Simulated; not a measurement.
## BP (F-43m): optical mode 2 T2, singlet against strain, fitted and tested on a withheld row

System: BP (F-43m), 1 B and 1 P in the cell. From the study “BP (F-43m): modes against biaxial strain in the (001) plane”.

Method: DFT PBE, scalar-relativistic, plane waves, PAW; PAW set soft_1. Settings shared by all rows: cutoff 420 eV. These are harmonic frequencies at zero temperature: anharmonic shifts, linewidths and thermal expansion are left out. Only the zone centre was solved, so an instability at another wavevector cannot show here.

Without the LO-TO term; optical modes are counted from below at rest and tracked from member to member by their patterns, and modes that stay within 0.3 cm⁻¹ of each other stand once; labels, where given, are those at rest; the edges not held and the atoms are relaxed in each cell.

The table, with one value held back:

```tsv
strain (%)	optical mode 2 T2, singlet (cm⁻¹)
-4	849.35
-3	836.33
-2	823.71
-1	811.45
0	799.59
1	?
2	777.02
3	766.34
4	756.04
```

**Question.** What optical mode 2 T2, singlet should the row at strain = 1 % hold? Fit a suitable law to the other rows.

**Law.** A mode that keeps its pattern shifts smoothly with strain, linearly at first; a cubic holds the slope and its change. In symbols, ω = c0 + c1 x + c2 x² + c3 x³, x in %, with optical mode 2 T2, singlet in cm⁻¹.

**Fit.** Least squares on 8 rows gives c0 = 799.588, c1 = -11.6716, c2 = 0.19419 and c3 = 5.1567e-4.

```tsv
strain (%)	computed	fit	computed − fit
-4	849.35	849.348	0.002
-3	836.33	836.337	-0.007
-2	823.71	823.704	0.006
-1	811.45	811.453	-0.003
0	799.59	799.588	0.002
2	777.02	777.026	-0.006
3	766.34	766.335	0.005
4	756.04	756.042	-0.002
```

At zero strain the mode shifts by -11.7 cm⁻¹, or -1.46 %, for each percent of strain.

**Prediction.** At strain = 1 % the law predicts 788.111 cm⁻¹. The computed value is 788.09 cm⁻¹, 0.021 below the prediction (under 0.1 % of it). The row lies between fitted rows, so this is an interpolation. The miss is 4.7 times the rms residual of the fit, 0.004.

Measured cost of this study's runs, whether or not they are used above (PBE, BP, 2 atoms, cutoff 420 eV), all on 4 threads of Arm Neoverse V2, shared host:

| run | k-mesh | runs | wall time |
| --- | --- | --- | --- |
| cell relaxation | 10×10×10 | 1 | 1.5 s |
| cell relaxation | 12×12×12 | 9 | 1.2 to 5.4 s each |
| DFPT phonons | 12×12×12 | 9 | 9.9 to 32 s each |

[Logs are printed without paths, hosts, clocks, repeated set-up lines and the standing remarks that a program may print on its own settings, such as how far it seeks lower states.]

[Hosts, paths, dates, database ids (printed as entryN), source tags and the programs' standing remarks are cut or masked in the printed files.]
